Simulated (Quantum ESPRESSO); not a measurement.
Consider NaHO (R3m).

```xyz
3
Lattice="1.9057 1.1002 2.5405 -1.9057 1.1002 2.5405 0.0000 -2.2005 2.5405" Properties=species:S:1:pos:R:3 pbc="T T T"
Na    0.0000    0.0000    0.1069
O     0.0000    0.0000    3.7031
H     0.0000    0.0000    4.6743
```

Absorber: atom 2, with 1 H at 0.97 Å, 3 Na at 2.44 Å and 3 Na at 2.65 Å (7-fold, site symmetry 3m). Method: Quantum ESPRESSO XSpectra, LDA, full core hole (charged cell), 18-atom cell with 5.5 Å between holes, 5×4×4 k points, dipole transitions, Lorentzian half width 0.3 eV up to 4 eV, rising linearly to 2.5 eV at 25 eV (counted from xe0, 1.2 eV below the zero used here).

What does the O K edge look like?

Main maxima up to 24 eV above the zero (height): 1.6 eV (1.65), 2.8 eV (1.96), 4.0 eV (1.94), 6.0 eV (1.53), 10.3 eV (0.94) and 17.2 eV (0.92). A K edge sees empty p states on the absorber. The total-energy difference plus the lowest empty eigenvalue puts the zero at 534.59 eV. One term is added: -8.83 eV, since the hole is spin-paired here and a spin-polarised one costs that much less in the free atom (computed apart). The photon energy is then 525.76 eV. The functional and the charged cell's background leave an error in such absolute values: in the free atom LDA prices this hole 4.1 eV below PBE (computed apart), and PBE is itself good to a few eV.

The O K spectrum (energy from the lowest empty level; intensity scaled to a mean of 1 over the first 20 eV; the points at xe0, where the cut of filled states can leave a spike, are interpolated; polarised curves are means over the symmetry-equivalent atoms):

| E (eV) | isotropic | ε ⊥ c | ε ∥ c |
| --- | --- | --- | --- |
| -2.0 | 0.04 | 0.02 | 0.09 |
| -1.4 | 0.06 | 0.03 | 0.12 |
| -0.8 | 0.08 | 0.03 | 0.18 |
| -0.2 | 0.14 | 0.04 | 0.34 |
| 0.4 | 0.35 | 0.07 | 0.91 |
| 1.0 | 0.87 | 0.11 | 2.38 |
| 1.6 | 1.62 | 0.17 | 4.51 |
| 2.2 | 0.95 | 0.38 | 2.07 |
| 2.8 | 1.95 | 0.85 | 4.14 |
| 3.4 | 1.59 | 1.00 | 2.78 |
| 4.0 | 1.93 | 1.50 | 2.79 |
| 4.6 | 1.35 | 1.22 | 1.61 |
| 5.2 | 1.29 | 1.34 | 1.18 |
| 5.8 | 1.48 | 1.51 | 1.43 |
| 6.4 | 1.43 | 1.35 | 1.58 |
| 7.0 | 1.07 | 0.98 | 1.26 |
| 7.6 | 0.84 | 0.75 | 1.01 |
| 8.2 | 0.75 | 0.68 | 0.89 |
| 8.8 | 0.77 | 0.73 | 0.86 |
| 9.4 | 0.86 | 0.84 | 0.89 |
| 10.0 | 0.93 | 0.92 | 0.95 |
| 10.6 | 0.91 | 0.86 | 1.03 |
| 11.2 | 0.84 | 0.72 | 1.06 |
| 11.8 | 0.79 | 0.66 | 1.06 |
| 12.4 | 0.78 | 0.66 | 1.03 |
| 13.0 | 0.78 | 0.69 | 0.95 |
| 13.6 | 0.77 | 0.72 | 0.87 |
| 14.2 | 0.78 | 0.74 | 0.86 |
| 14.8 | 0.80 | 0.76 | 0.88 |
| 15.4 | 0.84 | 0.80 | 0.92 |
| 16.0 | 0.88 | 0.85 | 0.94 |
| 16.6 | 0.91 | 0.90 | 0.93 |
| 17.2 | 0.92 | 0.93 | 0.91 |
| 17.8 | 0.91 | 0.92 | 0.88 |
| 18.4 | 0.86 | 0.87 | 0.86 |
| 19.0 | 0.80 | 0.79 | 0.83 |
| 19.6 | 0.74 | 0.71 | 0.79 |
| 20.2 | 0.68 | 0.64 | 0.77 |
| 20.8 | 0.64 | 0.59 | 0.75 |
| 21.4 | 0.62 | 0.56 | 0.74 |
| 22.0 | 0.60 | 0.53 | 0.74 |
| 22.6 | 0.59 | 0.52 | 0.74 |
| 23.2 | 0.58 | 0.51 | 0.73 |
| 23.8 | 0.58 | 0.51 | 0.72 |
| 24.4 | 0.57 | 0.51 | 0.71 |
| 25.0 | 0.57 | 0.51 | 0.69 |
| 25.6 | 0.57 | 0.52 | 0.66 |
| 26.2 | 0.56 | 0.53 | 0.64 |
| 26.8 | 0.56 | 0.53 | 0.61 |
| 27.4 | 0.55 | 0.54 | 0.59 |
| 28.0 | 0.55 | 0.54 | 0.57 |
| 28.6 | 0.55 | 0.55 | 0.56 |
| 29.2 | 0.55 | 0.56 | 0.54 |
| 29.8 | 0.55 | 0.56 | 0.53 |
| 30.4 | 0.55 | 0.57 | 0.51 |
| 31.0 | 0.55 | 0.57 | 0.50 |
| 31.6 | 0.55 | 0.58 | 0.49 |

The holes are only 5.5 Å apart, so the shape is probably not converged with cell size; no larger cell was run here. The structure is a computed Materials Project entry and may be a hypothetical form.

Wall times of the underlying runs (LDA, NaHO, cutoff 62 Ry), on shared hosts:

| program | run | atoms | k-mesh | core hole | hardware | wall time |
| --- | --- | --- | --- | --- | --- | --- |
| Quantum ESPRESSO's pw.x | SCF | 3 | 9×9×9 | – | 4 MPI ranks of Intel Xeon Platinum 8488C (Sapphire Rapids) | 6.4 s |
| Quantum ESPRESSO's pw.x | SCF | 18 | 4×4×4 | FCH | 4 MPI ranks of Intel Xeon Platinum 8488C (Sapphire Rapids) | 60 s |
| Quantum ESPRESSO's xspectra.x | a stored spectrum broadened anew | 18 | 5×4×4 | FCH | 1 thread of Intel Xeon Platinum 8488C (Sapphire Rapids) | 7.4 s |

Each time is that of one step. Some steps read the files of earlier runs, which need not all be listed here.

[Banner, clock and machine lines of the logs are left out without a mark of their own.]

[Logs are printed without paths, hosts, clocks, repeated set-up lines and the standing remarks that a program may print on its own settings, such as how far it seeks lower states.]

[Hosts, paths, dates, database ids (printed as entryN), source tags and the programs' standing remarks are cut or masked in the printed files.]

[Lists of maxima count a maximum above −3 eV only where it reaches 4 % of the highest in the window and stands out from its surroundings by 2 % of it (1.5 % where it reaches 55 %); shoulders and weaker maxima are passed over, and of the rest the first, up to two pre-edge ones and the few strongest are named.]

[This study's Quantum ESPRESSO runs used version 7.5.]
